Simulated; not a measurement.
# Angle-resolved view of the (210) face of CsCl-type YCu (slab Y6Cu5), part 2 of 2

Wanted: the bands by layer, the work function or ionisation potential, and valence spectra of the (210) face of CsCl-type YCu (slab Y6Cu5).

DFT, LDA, plane-wave PAW, default files, scalar-relativistic.

So far: The structure; Bands by layer.

## Step 2: Bands by layer (continued)

Sums over each group's atoms; a table of it gives point samples, which can step over narrow peaks. Table of DOS of the group by E, zero at the Fermi level; 7 of 18 lines; values in states/eV:

```
E (eV)  middle: Cu 3d  layer 2: Cu 3d  other layers: Cu 3d  other layers: Y 4d  middle: Y 4d  layer 1: Y 4d  layer 3: Y 4d
   -24              0               0                    0                   0             0              0              0
   -23         0.0384          0.0114               0.0114              0.0647        0.0754         0.0327         0.0320
   -22         2.8e-4          2.0e-4               2.0e-4              2.9e-4        4.5e-4         1.1e-4         1.8e-4
   -21              0               0                    0                   0             0              0              0
   -20              0               0                    0                   0             0              0              0
   -19              0               0                    0                   0             0              0              0
   -18              0               0                    0                   0             0              0              0
   -17              0               0                    0                   0             0              0              0
   -16              0               0                    0                   0             0              0              0
   -15              0               0                    0                   0             0              0              0
   -14              0               0                    0                   0             0              0              0
   -13              0               0                    0                   0             0              0              0
   -12              0               0                    0                   0             0              0              0
   -11              0               0                    0                   0             0              0              0
   -10              0               0                    0                   0             0              0              0
    -9              0               0                    0                   0             0              0              0
    -8              0               0                    0                   0             0              0              0
    -7              0               0                    0                   0             0              0              0
    -6        0.00123          5.2e-4               5.2e-4             0.00325       0.00111        0.00130        0.00195
    -5         0.0325          0.0144               0.0144              0.0482        0.0328         0.0166         0.0316
    -4           2.09            1.21                 1.21               0.684          1.26          0.298          0.386
    -3           31.1            5.81                 5.81               0.575         0.544          0.241          0.334
    -2          0.536           0.119                0.119               0.357         0.461          0.165          0.192
    -1          0.414          0.0966               0.0966                1.62          1.62          0.791          0.827
     0          0.313          0.0553               0.0553                1.91          1.35           1.08          0.826
     1          0.193          0.0883               0.0883                3.23          2.02           1.84           1.39
```

Simulated valence spectra by photon energy, shown to 13 eV, since a deeper line would dwarf them at some energies; the 100 % can be that line's tail at the edge; this run's widths, added to any smearing of the DOS itself: Gaussian 0.6 eV, Lorentzian 0.1 eV plus 0.03 an eV of depth. Table of intensity by binding energy, zero at the Fermi level; values in % of the maximum within 13 eV:

```
binding energy (eV)  21.2 eV  40.8 eV  400 eV  1486.7 eV  9251.7 eV
               -1.0     1.34    0.449   0.281      0.417       1.61
               -0.5     5.46     1.21   0.553      0.947       3.76
                0.0     44.4     7.96    2.67       5.51       23.9
                0.5     83.8     15.0    5.10       10.7       53.7
                1.0     66.8     12.5    4.71       9.44       52.9
                1.5     32.4     7.34    3.76       6.28       35.0
                2.0     26.3     9.58    7.21       9.37       39.0
                2.5     40.0     26.4    24.6       26.9       62.3
                3.0     79.9     81.6    82.1       82.4       88.9
                3.5     92.7     85.3    83.6       84.5       95.7
                4.0     46.3     28.5    25.6       28.7       78.3
                4.5     16.1     7.49    6.08       8.63       60.2
                5.0     5.17     2.64    2.11       3.74       41.2
                5.5     2.22     1.35    1.08       2.14       26.9
                6.0     1.18    0.843   0.671       1.35       16.9
                6.5    0.690    0.553   0.434      0.733       6.22
                7.0    0.475    0.418   0.314      0.499       2.88
                7.5    0.361    0.348   0.245      0.414       2.26
                8.0    0.286    0.304   0.200      0.368       2.05
                8.5    0.234    0.276   0.168      0.340       1.98
                9.0    0.195    0.258   0.146      0.325       1.98
                9.5    0.165    0.247   0.129      0.318       2.02
               10.0    0.142    0.243   0.116      0.318       2.10
               10.5    0.123    0.242   0.107      0.323       2.21
               11.0    0.108    0.246   0.100      0.333       2.35
               11.5        -    0.253  0.0956      0.348       2.52
               12.0        -    0.264  0.0927      0.368       2.72
               12.5        -    0.279  0.0914      0.393       2.96
```

Maxima picked by a test of local sharpness, so broad peaks and shoulders can be missing; peaks within 0.45 eV of a curve's cut are left out. Valence peaks, by row:

```
photon energy (eV)  binding energy (eV)  height (% of the maximum within 13 eV)  main shell  its share (%)
              21.2                  3.3                                     100       Cu 3d          57.76
              21.2                 0.55                                   84.24        Y 4d          97.72
              40.8                22.85                                   100.7        Y 4p          99.64
              40.8                 3.25                                     100       Cu 3d          93.44
              40.8                 0.55                                    15.1        Y 4d          84.57
               400                22.85                                   19.91        Y 4p          99.14
               400                 3.25                                     100       Cu 3d          98.29
               400                 0.65                                   5.219        Y 4d          55.73
              1487                22.85                                   149.7        Y 4p          99.74
              1487                 3.25                                     100       Cu 3d          94.65
              1487                  0.6                                   10.88        Y 4d          63.72
              9252                 22.8                                    1235        Y 4p          99.69
              9252                  3.3                                     100       Cu 3d          52.74
              9252                 0.75                                   57.69        Y 5s          64.28
```

From the Fermi level. The planar mean, electrostatic potential by z:

z (Å), planar mean, electrostatic potential (eV) and a bar from the least value:
```
        0       3.28 ##############################
        1       3.28 ##############################
        2       3.28 ##############################
        3       3.28 ##############################
        4       3.25 ##############################
        5       3.06 #############################
        6       1.83 ###########################
        7      -4.14 #############
        8      -8.23 ###
        9      -8.73 ##
       10      -5.79 #########
       11      -7.16 ######
       12      -6.22 ########
       13      -9.51 
       14      -7.35 #####
       15      -2.48 ################
       16       2.40 ############################
       17       3.15 ##############################
       18       3.26 ##############################
       19       3.28 ##############################
       20       3.28 ##############################
       21       3.28 ##############################
```

The intensity has structure finer than the step of the table below, so its rows give means over 1 eV, whole bins alone (the curve runs from -25.3 to 1.43 eV). Peaks (eV: height): Y L-beta2 -0.7: 99.9; Cu L-alpha -3.3: 99.8.

Shapes are the site's partial DOS without matrix elements, which overweights lines from ligand s bands. Intensity against emission energy less the core level's binding energy, zero at the Fermi level; means over each step; values in % of the unpolarised maximum:

```
emission energy less the core level's binding energy (eV)  Y L-beta2  Cu L-alpha
                                                      -24       1.33      0.0730
                                                      -23       2.15       0.127
                                                      -22       1.74       0.103
                                                      -21      0.978      0.0710
                                                      -20      0.678      0.0691
                                                      -19      0.589      0.0746
                                                      -18      0.581      0.0835
                                                      -17      0.612      0.0951
                                                      -16      0.673       0.110
                                                      -15      0.760       0.129
                                                      -14      0.879       0.154
                                                      -13       1.04       0.187
                                                      -12       1.26       0.233
                                                      -11       1.56       0.297
                                                      -10       2.00       0.393
                                                       -9       2.68       0.544
                                                       -8       3.80       0.804
                                                       -7       5.94        1.31
                                                       -6       10.9        2.57
                                                       -5       24.7        7.58
                                                       -4       52.5        44.2
                                                       -3       64.5        78.8
                                                       -2       68.2        18.2
                                                       -1       93.0        5.47
                                                        0       73.4        2.64
```

Shapes are the site's partial DOS without matrix elements, which overweights lines from ligand s bands. Emission peaks, by row:

```
      line  energy (eV)  height (%)
 Y L-beta2        -3.25       65.47
 Y L-beta2         -0.7         100
Cu L-alpha        -3.25         100
```

The spectra weight each projected shell by its atomic cross section (Dirac–Hartree–Slater) and angular factor, for linear light with the analyser at 10° from the polarisation. Broadening, on top of any smearing of the DOS itself: a Gaussian of 0.6 eV and a Lorentzian of 0.1 eV plus 0.03 times the binding energy (full widths), Fermi edge at 77 K. Each atom is damped by exp[−depth/(λ cos θ)], θ = 0° from the normal, λ from the universal curve. Curves are cut 10 eV under the photon energy, above any shell that the free atom's threshold puts out of reach, or at the lower edge of the window: 11.2 eV at 21.2 eV, 25.3 eV at 40.8 eV, 25.3 eV at 400 eV, 25.3 eV at 1486.7 eV and 25.3 eV at 9251.7 eV. A star in tables and legends marks shells that hold the states left over by the projection (1.0 % of the filled ones), a stand-in for orbitals that the files don't project on. Dipole terms alone, which is rough above 3 keV; no background, satellites or final-state effects.

Share of each shell in the spectrum's area (%), by photon energy:

```
shell  21.2 eV  40.8 eV  400 eV  1486.7 eV  9251.7 eV
 Y 5s      0.4      0.4     0.4        1.1        4.8
 Y 4p      0.0     56.6    22.8       66.6       87.0
 Y 4d     73.7      9.4     4.5        4.1        0.7
Cu 4s      0.3      0.3     0.5        1.5        5.0
Cu 3d     25.3     33.3    71.7       26.6        2.4
```

Regions along c: top from 12.4 to 18.5 Å, middle from 9.4 to 12.4 Å. The top region's edge passes close to a layer, so the weights are only a guide.

The largest force component on a free atom is 0.033 eV/Å, a little over the usual target of 0.03 eV/Å. At the Fermi level the DOS is 6.66 states/eV a cell, and on the broadened curves Y 4d holds 71 % of the total there.

## Step 3: What came out

| Property | Result |
| --- | --- |
| work function | 3.28 eV |
| Cu 3d centre of the filled part above −10 eV, from the plotted curve, middle | -3.15 eV |
| Y 4d centre of the filled part above −10 eV, from the plotted curve, middle | -2.02 eV |
| Y 4d centre of the filled part above −10 eV, from the plotted curve, layer 1 | -1.51 eV |
| Y 4d centre of the filled part above −10 eV, from the plotted curve, layer 3 | -1.68 eV |

What this shows: The Fermi level of the (210) face of CsCl-type YCu (slab Y6Cu5) lies 3.28 eV below the vacuum. Only the strongest levels a point were stored, too few to count surface states. At 21.2 eV the valence spectrum has its highest listed peaks within 10.8 eV at 0.6 eV (Y 4d) and 3.3 eV (Cu 3d). At 1486.7 eV the valence spectrum has its highest listed peak within 13 eV at 3.2 eV (Cu 3d), and the deeper Y 4p line at 22.9 eV is higher still (without the spin–orbit splitting that a measurement shows). The shell named is the one with most of the intensity, cross sections included, not always the one with most states there. The structure comes from a computed Materials Project entry, not from a measurement. Small or evenly spaced maxima in the DOS and spectra can be ripples of the k-mesh or the slab's few quantum-well levels. The slab's own atoms span 7.3 Å, so bulk bands appear as a few quantum-well levels, and states of the two faces can mix.

Measured cost: 23 s on 8 threads of Intel Xeon at 2.60GHz (Ice Lake), shared host (SCF, states at listed k-points and DOS, LDA, Y6Cu5, 11 atoms, k-mesh 12×6×1, cutoff 420 eV).

[Logs are printed without paths, hosts, clocks, repeated set-up lines and the standing remarks that a program may print on its own settings, such as how far it seeks lower states.]

[Hosts, paths, dates, database ids (printed as entryN), source tags and the programs' standing remarks are cut or masked in the printed files.]

[Maps of the electrostatic potential energy from the program leave out the sawtooth potential of an applied field or a dipole correction, so their vacuum need not be flat; work functions include it.]
